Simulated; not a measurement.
# RbBr (Pm-3m): from the cell to its phonons

Wanted: phonon frequencies of RbBr (Pm-3m) and what follows from them.

Method: DFT LDA, scalar-relativistic, plane waves, PAW; PAW set soft_1.

### Step 1. Starting point

Symmetry: Pm-3m, No. 221, cubic system. Conventional cell: a = 4.126 Å, b = 4.126 Å, c = 4.126 Å, α = 90.00°, β = 90.00°, γ = 90.00°. Nearest to Rb lie 8 Br at 3.57 Å. Nearest to Br lie 8 Rb at 3.57 Å. Farther neighbours and most contacts between anions are not listed.

### Step 2. Relaxation

Harmonic phonons are second derivatives at a point where the forces vanish, and they are wanted at zero stress, so atoms and cell are relaxed first.

input.yaml

```yaml
crystal:
  lattice:
    - [4.1260773, 0.0, 0.0]
    - [0.0, 4.1260773, 0.0]
    - [0.0, 0.0, 4.1260773]
  atoms:
    - { symbol: Rb, position: [0.0, 0.0, 0.0] }
    - { symbol: Br, position: [0.5, 0.5, 0.5] }
kpoints:
  mp_grid: { grid: [6, 6, 6] }
hamiltonian:
  xc: lda
  pseudopotentials: { kind: paw, paw: { folder: soft_1 }, xc_functional: pbe }
scf:
  occupations: { method: gaussian, width: 0.02 }
output:
  forces: true
  stress: true
  eigenvalues: true
relax:
  adjacent_minimum: "off"
  f_tol: 0.005
  max_steps: 80
  cell: { stress_tol: 0.05 }
```

Started as:

```
> dft run input.yaml --threads 4 --pin off --max-ram 10240MiB --backend cpu --events-out ev --progress --plain --runs-dir out
```

Numbers of over 12 decimals in the logs are rounded to 6 here.

The log of the run:

```text
Engine: dft, aarch64-unknown-linux-gnu
Pseudopotentials: kind: paw
Pseudopotential: Rb, paw, valence charge 9, recommended cutoff 420 eV (normal), soft_1/Rb.paw
Pseudopotential: Br, paw, valence charge 7, recommended cutoff 420 eV (normal), soft_1/Br.paw
Functional definition: SPW92
  exchange = slater_x
  correlation = pw_c
Crystal: 2 atoms, lattice volume = 70.244 Å³
Basis set: ecut = 420 eV, 1357 PW (Γ)
Bands: 12, of which v1, the nominal top of the filled ones, is band 8 counted from 1 (7 counted from 0)
Symmetry: 48 space group operations
Space group: Pm-3m (ITA 221), of the structure as read, at distance tolerance 4.1e-5 Å
k-points: 20 of 216
Non-local potential: Rb, projectors of the file, l = 0: 3, l = 1: 2, l = 2: 2
Non-local potential: Br, projectors of the file, l = 0: 2, l = 1: 2, l = 2: 2
PAW form: soft (Blöchl's): semilocal exchange-correlation on the pseudo side does not see the compensation charge
PAW frozen core: Rb, regenerated for the run's functional, and the local potential with it (the file was generated under x = pbe(κ = 0.804, μ = 0.219515), c = pbe(β = 0.066725))
PAW frozen core: Br, regenerated for the run's functional, and the local potential with it (the file was generated under x = pbe(κ = 0.804, μ = 0.219515), c = pbe(β = 0.066725))
PAW one-centre angular grid: Rb, 110 points (default); XC on 64 Gauss nodes
PAW one-centre angular grid: Br, 110 points (default); XC on 64 Gauss nodes
Initial density: superposition of atomic densities (chi_scale 0.1, normalization cell, long waves kept (reshape's long-wave potential 0.00 eV rms))
Initial wavefunctions: pseudopotential atomic-orbital guess
Functional: x = slater, c = lda
SCF iter   1: F=—  HF=-5868.696190 eV  |F-HF|=—  |Δ(HF+E_count)|=         —  Δρ=3.18e-2  dr2=1.44e0  ethr=3.10e-3  ⟨swp⟩=8.3  Hψ=1652  notcnv=0
preconditioner: auto → none  [insulator: Δε(μ)=2.590 eV  Ē_g=13.045 eV  σ=0.020 eV  W_gap=1.00  n_scr=6 (ndim 8)  ℏωp=16.6 eV  f_vac=0.000  D(μ)=0.00/eV (n_scr^D=0)  ε∞_Penn≈2.6]
SCF iter   2: F=—  HF=-5868.117772 eV  |F-HF|=—  |Δ(HF+E_count)|=   5.78e-1  Δρ=8.20e-3  dr2=6.36e-2  ethr=3.10e-3  ⟨swp⟩=3.0  Hψ=713  notcnv=0
SCF iter   3: F=—  HF=-5868.098640 eV  |F-HF|=—  |Δ(HF+E_count)|=   1.91e-2  Δρ=2.88e-3  dr2=5.23e-3  ethr=3.98e-4  ⟨swp⟩=2.0  Hψ=392  notcnv=0
SCF iter   4: F=—  HF=-5868.098460 eV  |F-HF|=—  |Δ(HF+E_count)|=   1.81e-4  Δρ=8.38e-4  dr2=3.22e-4  ethr=3.27e-5  ⟨swp⟩=3.5  Hψ=470  notcnv=0
SCF iter   5: F=—  HF=-5868.098555 eV  |F-HF|=—  |Δ(HF+E_count)|=   9.54e-5  Δρ=5.62e-5  dr2=2.64e-6  ethr=2.02e-6  ⟨swp⟩=2.1  Hψ=395  notcnv=0
SCF iter   6: F=—  HF=-5868.098557 eV  |F-HF|=—  |Δ(HF+E_count)|=   1.87e-6  Δρ=1.61e-5  dr2=2.83e-7  ethr=6.25e-10  ⟨swp⟩=8.2  Hψ=1476  notcnv=0
SCF iter   7: F=-5868.098557 eV  HF=-5868.098557 eV  |F-HF|=6.57e-9  |Δ(HF+E_count)|=   1.04e-7  Δρ=3.08e-6  dr2=9.07e-9  ethr=6.25e-10  ⟨swp⟩=4.5  Hψ=821  notcnv=0
SCF 1 converged in 7 iterations: F = -5868.098557 eV  dr2 = 9.07e-9
  greatest PAW one-centre occupation: 0.973 electrons in one spin orbital (limit 2), on the Rb atom at site 0 (counted from 0), in its partial waves of l = 0
relax step   1: F+E_penalty+E_count = -5868.09855670 eV  Δ(F+E_penalty+E_count) = +0.000e0 eV  max|allowed force component| = 8.299e-30 eV/Å  Δτ_max = 0.0000 Å  P = -1.972 GPa  Ω = 70.244 Å³  (7 SCF iters, dr2 threshold 1.00e-7 eV, accepted)
Crystal: 2 atoms, lattice volume = 66.767 Å³
Basis set: ecut = 420 eV, 1309 PW (Γ)
Initial density: handed on by an earlier stage of this run
Initial wavefunctions: those handed on with the density
iter 1 solved again at ethr=8.32e-6 eV; its pass at ethr=3.10e-3 eV (dr2=1.33e-3 eV) is discarded
SCF iter   1: F=—  HF=-5868.135101 eV  |F-HF|=—  |Δ(HF+E_count)|=         —  Δρ=8.34e-4  dr2=1.40e-3  ethr=8.32e-6  ⟨swp⟩=2.0  Hψ=1867  notcnv=0
preconditioner: auto → none  [insulator: Δε(μ)=3.811 eV  Ē_g=13.271 eV  σ=0.020 eV  W_gap=1.00  n_scr=6 (ndim 8)  ℏωp=17.0 eV  f_vac=0.001  D(μ)=0.00/eV (n_scr^D=0)  ε∞_Penn≈2.6]
SCF iter   2: F=—  HF=-5868.134495 eV  |F-HF|=—  |Δ(HF+E_count)|=   6.06e-4  Δρ=4.45e-4  dr2=1.06e-4  ethr=8.32e-6  ⟨swp⟩=3.2  Hψ=461  notcnv=0
SCF iter   3: F=—  HF=-5868.134457 eV  |F-HF|=—  |Δ(HF+E_count)|=   3.81e-5  Δρ=1.62e-4  dr2=1.58e-5  ethr=6.65e-7  ⟨swp⟩=2.1  Hψ=310  notcnv=0
SCF iter   4: F=—  HF=-5868.134451 eV  |F-HF|=—  |Δ(HF+E_count)|=   5.65e-6  Δρ=2.80e-5  dr2=4.61e-7  ethr=9.90e-8  ⟨swp⟩=2.0  Hψ=354  notcnv=0
SCF iter   5: F=-5868.134451 eV  HF=-5868.134451 eV  |F-HF|=3.71e-9  |Δ(HF+E_count)|=   7.78e-8  Δρ=4.43e-6  dr2=7.24e-9  ethr=1.25e-9  ⟨swp⟩=6.0  Hψ=1162  notcnv=0
SCF 2 converged in 5 iterations: F = -5868.134451 eV  dr2 = 7.24e-9
relax step   2: F+E_penalty+E_count = -5868.13445129 eV  Δ(F+E_penalty+E_count) = -3.589e-2 eV  max|allowed force component| = 1.627e-30 eV/Å  Δτ_max = 0.0000 Å  P = -1.274 GPa  Ω = 66.767 Å³  energy of the carried Pulay correction = +2.206e-4 eV  (5 SCF iters, dr2 threshold 2.00e-7 eV, accepted)
Crystal: 2 atoms, lattice volume = 61.238 Å³
Basis set: ecut = 420 eV, 1213 PW (Γ)
iter 1 solved again at ethr=1.80e-5 eV; its pass at ethr=3.10e-3 eV (dr2=2.89e-3 eV) is discarded
SCF iter   1: F=—  HF=-5868.152756 eV  |F-HF|=—  |Δ(HF+E_count)|=         —  Δρ=1.30e-3  dr2=2.87e-3  ethr=1.80e-5  ⟨swp⟩=2.1  Hψ=2019  notcnv=0
preconditioner: auto → none  [insulator: Δε(μ)=4.142 eV  Ē_g=13.485 eV  σ=0.020 eV  W_gap=1.00  n_scr=6 (ndim 8)  ℏωp=17.8 eV  f_vac=0.001  D(μ)=0.00/eV (n_scr^D=0)  ε∞_Penn≈2.7]
SCF iter   2: F=—  HF=-5868.151490 eV  |F-HF|=—  |Δ(HF+E_count)|=   1.27e-3  Δρ=6.96e-4  dr2=2.30e-4  ethr=1.79e-5  ⟨swp⟩=3.1  Hψ=473  notcnv=0
SCF iter   3: F=—  HF=-5868.151413 eV  |F-HF|=—  |Δ(HF+E_count)|=   7.68e-5  Δρ=2.58e-4  dr2=3.42e-5  ethr=1.44e-6  ⟨swp⟩=2.2  Hψ=328  notcnv=0
SCF iter   4: F=—  HF=-5868.151399 eV  |F-HF|=—  |Δ(HF+E_count)|=   1.35e-5  Δρ=2.85e-5  dr2=4.09e-7  ethr=2.14e-7  ⟨swp⟩=2.1  Hψ=354  notcnv=0
SCF iter   5: F=-5868.151399 eV  HF=-5868.151399 eV  |F-HF|=6.12e-9  |Δ(HF+E_count)|=   5.37e-9  Δρ=6.57e-6  dr2=1.18e-8  ethr=1.25e-9  ⟨swp⟩=6.3  Hψ=1210  notcnv=0
SCF 3 converged in 5 iterations: F = -5868.151399 eV  dr2 = 1.18e-8
relax step   3: F+E_penalty+E_count = -5868.15139938 eV  Δ(F+E_penalty+E_count) = -1.695e-2 eV  max|allowed force component| = 1.693e-30 eV/Å  Δτ_max = 0.0000 Å  P = +0.470 GPa  Ω = 61.238 Å³  energy of the carried Pulay correction = +5.954e-4 eV  (5 SCF iters, dr2 threshold 2.00e-7 eV, accepted)
[...]
relax step   4: F+E_penalty+E_count = -5868.15302501 eV  Δ(F+E_penalty+E_count) = -1.626e-3 eV  max|allowed force component| = 1.923e-30 eV/Å  Δτ_max = 0.0000 Å  P = -0.063 GPa  Ω = 62.636 Å³  energy of the carried Pulay correction = +4.977e-4 eV  (4 SCF iters, dr2 threshold 2.00e-7 eV, accepted)
[...]
relax step   5: F+E_penalty+E_count = -5868.15307165 eV  Δ(F+E_penalty+E_count) = -4.663e-5 eV  max|allowed force component| = 2.317e-30 eV/Å  Δτ_max = 0.0000 Å  P = -0.003 GPa  Ω = 62.467 Å³  energy of the carried Pulay correction = +5.094e-4 eV  (4 SCF iters, dr2 threshold 1.00e-8 eV, accepted)
Initial wavefunctions: pseudopotential atomic-orbital guess (no wavefunctions were taken with the density)
iter 1 solved again at ethr=4.26e-6 eV; its pass at ethr=3.10e-3 eV (dr2=6.81e-4 eV) is discarded
SCF iter   1: F=—  HF=-5868.152586 eV  |F-HF|=—  |Δ(HF+E_count)|=         —  Δρ=8.20e-5  dr2=4.72e-7  ethr=4.26e-6  ⟨swp⟩=2.9  Hψ=2236  notcnv=0
eigensolver tolerance schedule: the retry pair's looser diagonalisation over-reported the residual by 1443.62 of it (diagonalisation noise at an unbounded share of the residual, at the tolerance the schedule requests for it); recorded, not acted on — ethr = c·dr2/N_el stays at c = 1.0e-1
preconditioner: auto → none  [insulator: Δε(μ)=4.111 eV  Ē_g=13.440 eV  σ=0.020 eV  W_gap=1.00  n_scr=6 (ndim 8)  ℏωp=17.6 eV  f_vac=0.000  D(μ)=0.00/eV (n_scr^D=0)  ε∞_Penn≈2.7]
SCF iter   2: F=—  HF=-5868.152591 eV  |F-HF|=—  |Δ(HF+E_count)|=   4.57e-6  Δρ=4.21e-5  dr2=1.24e-7  ethr=2.95e-9  ⟨swp⟩=3.4  Hψ=531  notcnv=0
SCF iter   3: F=—  HF=-5868.152591 eV  |F-HF|=—  |Δ(HF+E_count)|=   1.32e-7  Δρ=3.13e-6  dr2=4.43e-9  ethr=7.78e-10  ⟨swp⟩=1.6  Hψ=338  notcnv=0
SCF iter   4: F=—  HF=-5868.152591 eV  |F-HF|=—  |Δ(HF+E_count)|=   1.82e-9  Δρ=1.05e-6  dr2=2.09e-10  ethr=2.77e-11  ⟨swp⟩=2.1  Hψ=344  notcnv=0
SCF iter   5: F=—  HF=-5868.152591 eV  |F-HF|=—  |Δ(HF+E_count)|=  5.91e-11  Δρ=4.37e-7  dr2=3.04e-11  ethr=1.00e-12  ⟨swp⟩=6.2  Hψ=1123  notcnv=0
SCF iter   6: F=-5868.152591 eV  HF=-5868.152591 eV  |F-HF|=1.82e-12  |Δ(HF+E_count)|=  5.46e-12  Δρ=6.28e-8  dr2=3.34e-12  ethr=1.00e-12  ⟨swp⟩=5.8  Hψ=1028  notcnv=0
SCF 6 converged in 6 iterations: F = -5868.152591 eV  dr2 = 3.34e-12
relax step   6: F+E_penalty+E_count = -5868.15259117 eV  Δ(F+E_penalty+E_count) = +4.805e-4 eV  max|allowed force component| = 1.044e-30 eV/Å  Δτ_max = 0.0000 Å  P = -0.004 GPa  Ω = 62.467 Å³  stress off target by 4.10e-3 GPa  SCF on the basis re-selected at this cell (its energy is not comparable with the rows above)  (6 SCF iters)
basis re-selected at this cell: Δ(F+E_penalty+E_count) = +4.805e-4 eV, ΔP = -0.001 GPa vs the last step (what re-selecting the basis moved, of the pressure what is left beyond the Pulay correction that the steps carried, after the strain that the cell walked since its last selection, with what the two solves' SCF thresholds leave and, on support functions, any second-order correction that the steps lacked; it is no measure of the basis error at this ecutwfc). The dense FFT grid was sized anew with the basis: this SCF ran on 27×27×27 points, the steps before it on 30×30×30, so part of this shift can come from that change (see relax.cell in the input reference). [rest of the remark cut]
SCF converged after 6 iterations
Free energy (F): -5868.152591 eV
Harris-Foulkes:  -5868.152591 eV  (|F-HF|=1.82e-12)
Internal energy: -5868.152591 eV  (E = F + TS)
E sigma→0 (E₀):  -5868.152591 eV
Fermi energy:    5.570695 eV
--- Per-component energies (eV) ---
  E_band       = -78.461356
  E_kinetic    = 315.164389
  E_local      = -656.742064  (includes V_loc(G=0)·N_el)
  E_nonlocal   = 245.112638
  E_hartree    = 153.844064
  E_xc         = -319.035728
  E_vxc        = -240.406912  (∫ρ·V_xc dr)
  E_paw        = -4754.325298  (= ΣΔE_a)
  E_vpaw       = -49.277507  (= ΣTr[D̂ρ^β])
  E_aug_tail   = -0.000021  (compensation charges beyond the density's cutoff)
  E_ewald      = -852.648340
  E_core_change = 0.477770  (= ΣΔE_core)
  E_smearing   = -0.000000  (= −TS)
  E_closure    = -0.000000  (closes the sum)
  Σ components = -5868.152591   (vs F -5868.152591, Δ=0.00e0)
--- Forces (eV/Å), atoms counted from 1 ---
  atom   1  Rb     0.00000000    -0.00000000    -0.00000000
  atom   2  Br     0.00000000    -0.00000000     0.00000000
  max |Σ_I F_I| component: 2.12e-30 eV/Å
--- Stress (GPa, compression-positive) ---
       -0.004097      -0.000000       0.000000
       -0.000000      -0.004097       0.000000
        0.000000       0.000000      -0.004097
  P = ⅓ Tr σ = -0.0041 GPa (-0.041 kbar)
--- Band table (eV; the first three rows and the last of 20) ---
  k-point 0: bands = [... 4 lower, -5.3296, 3.3607, 3.3607, 3.3607, 7.6260, 8.6648, 8.6648, 13.6534]
  k-point 1: bands = [... 4 lower, -5.3100, 2.7136, 3.3249, 3.3249, 8.3807, 8.8945, 9.4169, 13.5002]
  k-point 2: bands = [... 4 lower, -5.2704, 1.7705, 3.2499, 3.2499, 9.5381, 9.8328, 10.9571, 13.0476]
  k-point 19: bands = [... 4 lower, -5.6568, 1.8133, 1.8133, 1.8133, 11.9045, 11.9045, 11.9045, 13.3003]
--- Relaxed structure (5 steps of the walk, 5 accepted, 1 SCFs on fresh bases) ---
  F+E_penalty+E_count = -5868.15259117 eV   max|allowed force component| = 1.044e-30 eV/Å   (the final SCF, on the basis selected at the relaxed cell)
  cell:  # Å, volume = 62.4671 Å³
    - [3.967806, 0, 0]
    - [0, 3.967806, 0.0]
    - [0, 0.0, 3.967806]
  atoms:
    - { symbol: Rb, position: [0, 0, 0] }
    - { symbol: Br, position: [0.500000, 0.5, 0.500000] }
```

Wall time 2.2 s (4 threads of Arm Neoverse V1, shared host); peak memory 0.33 GiB; 7.4 s of CPU time.

Step by step:

| step | energy less that of the first step (eV) | largest force component (eV/Å) | pressure (GPa) | volume (Å³) |
| --- | --- | --- | --- | --- |
| 1 | 0.0000 | 0.0000 | -1.97 | 70.24 |
| 2 | -0.0359 | 0.0000 | -1.27 | 66.77 |
| 3 | -0.0528 | 0.0000 | 0.47 | 61.24 |
| 4 | -0.0545 | 0.0000 | -0.06 | 62.64 |
| 5 | -0.0545 | 0.0000 | 0.00 | 62.47 |
| 6* | -0.0540 | 0.0000 | 0.00 | 62.47 |

Relaxation steps marked * repeat the geometry before them on a plane-wave basis chosen anew for their cell, so energy and pressure can jump there.

The run keeps the 48 symmetry operations that it works with, so distortions that break them were not tested.

| conventional cell, symmetrised | before | after | change |
| --- | --- | --- | --- |
| a (Å) | 4.126 | 3.968 | -3.8 % |
| b (Å) | 4.126 | 3.968 | -3.8 % |
| c (Å) | 4.126 | 3.968 | -3.8 % |
| volume (Å³/atom) | 35.12 | 31.23 | -11.1 % |

Final coordinates:

```
Rb Br
1.0
     3.96781    0.00000    0.00000
     0.00000    3.96781    0.00000
     0.00000    0.00000    3.96781
Rb Br
1 1
Direct
  0.00000 0.00000 0.00000
  0.50000 0.50000 0.50000
```

This step gave:

```yaml
pressure: -0.004097 GPa
gap_on_the_k_mesh: 4.111 eV
volume_per_atom: 31.23 Å³
direct_gap_on_mesh: 4.265 eV
```

In this step the volume went from 35.12 to 31.23 Å³/atom.

### Step 3. Relaxation

The relaxation is repeated from its end on the same settings, as a check that it has come to rest.

input.yaml, the sections that differ from step 2:

```yaml
crystal:
  lattice:
    - [3.9678063062, 0.0, 0.0]
    - [0.0, 3.9678063062, 0.0]
    - [0.0, 0.0, 3.9678063062]
  atoms:
    - { symbol: Rb, position: [0.0, 0.0, 0.0] }
    - { symbol: Br, position: [0.5, 0.5, 0.5] }
output:
  forces: true
  stress: true
  eigenvalues: true
  write_density: true
  write_potential: true
  elf: true
  volumetric_format: npy
# kpoints, hamiltonian, scf, relax: as in step 2
```

The log of the run:

```text
[...]
Crystal: 2 atoms, lattice volume = 62.467 Å³
Basis set: ecut = 420 eV, 1213 PW (Γ)
Bands: 12, of which v1, the nominal top of the filled ones, is band 8 counted from 1 (7 counted from 0)
Symmetry: 48 space group operations
[...]
k-points: 20 of 216
[...]
k-point 19: bands = [... 4 lower, -5.6568, 1.8133, 1.8133, 1.8133, 11.9045, 11.9045, 11.9045, 13.3003]
--- Relaxed structure (1 steps of the walk, 1 accepted, 1 SCFs on fresh bases) ---
[...]
cell:  # Å, volume = 62.4671 Å³
    - [3.9678063062, 0.0, 0.0]
    - [0.0, 3.9678063062, 0.0]
    - [0.0, 0.0, 3.9678063062]
  atoms:
    - { symbol: Rb, position: [0.0, 0.0, 0.0] }
    - { symbol: Br, position: [0.5, 0.5, 0.5] }
[key lines of the parts left out:]
SCF converged after 5 iterations
Free energy (F): -5868.152591 eV
Fermi energy:    5.570696 eV
P = ⅓ Tr σ = -0.0041 GPa (-0.041 kbar)
```

Run time: 0.96 s. Hardware: 4 threads; peak memory 0.32 GiB; 3 s of CPU time.

Little changed from the start: no atom moved by 0.005 Å and no cell edge by 0.1 %.

This step gave:

```yaml
pressure: -0.004096 GPa
```

In this step the volume went from 31.23 to 31.23 Å³/atom.

### Step 4. Tight relaxation

Phonons need a cell at rest on their own settings, so the relaxation is repeated with tight tolerances on forces and stress, using the mesh and the filling of the phonon run that follows.

input.yaml, the sections that differ from step 3:

```yaml
kpoints:
  mp_grid: { grid: [8, 8, 8] }
scf:
  occupations: { method: fixed }
output:
  forces: true
  stress: true
  eigenvalues: true
relax:
  adjacent_minimum: "off"
  f_tol: 0.001
  max_steps: 60
  cell: { stress_tol: 0.01 }
# crystal, hamiltonian: as in step 3
```

The log of the run:

```text
[...]
Crystal: 2 atoms, lattice volume = 62.467 Å³
Basis set: ecut = 420 eV, 1213 PW (Γ)
Bands: 12, of which v1, the nominal top of the filled ones, is band 8 counted from 1 (7 counted from 0)
Symmetry: 48 space group operations
[...]
k-points: 35 of 512
[...]
k-point 34: bands = [... 4 lower, -5.6567, 1.8131, 1.8131, 1.8131, 11.9045, 11.9045, 11.9045, 13.3002]
--- Relaxed structure (1 steps of the walk, 1 accepted, 1 SCFs on fresh bases) ---
[...]
cell:  # Å, volume = 62.4671 Å³
    - [3.9678063062, 0.0, 0.0]
    - [0.0, 3.9678063062, 0.0]
    - [0.0, 0.0, 3.9678063062]
  atoms:
    - { symbol: Rb, position: [0.0, 0.0, 0.0] }
    - { symbol: Br, position: [0.5, 0.5, 0.5] }
[key lines of the parts left out:]
SCF converged after 5 iterations
Free energy (F): -5868.152734 eV
Fermi energy:    3.515085 eV
P = ⅓ Tr σ = -0.0056 GPa (-0.056 kbar)
```

Wall time 1.2 s (4 threads); peak memory 0.33 GiB.

Little changed from the start: no atom moved by 0.005 Å and no cell edge by 0.1 %.

This step gave:

- pressure: -0.005640 GPa

The forces vanish by symmetry and the pressure is -0.006 GPa, within the tolerances set. The cell now holds 31.23 Å³/atom.

(Part 1 of 3 ends here.)

[Logs are printed without paths, hosts, clocks, repeated set-up lines and the standing remarks that a program may print on its own settings, such as how far it seeks lower states.]

[Hosts, paths, dates, database ids (printed as entryN), source tags and the programs' standing remarks are cut or masked in the printed files.]
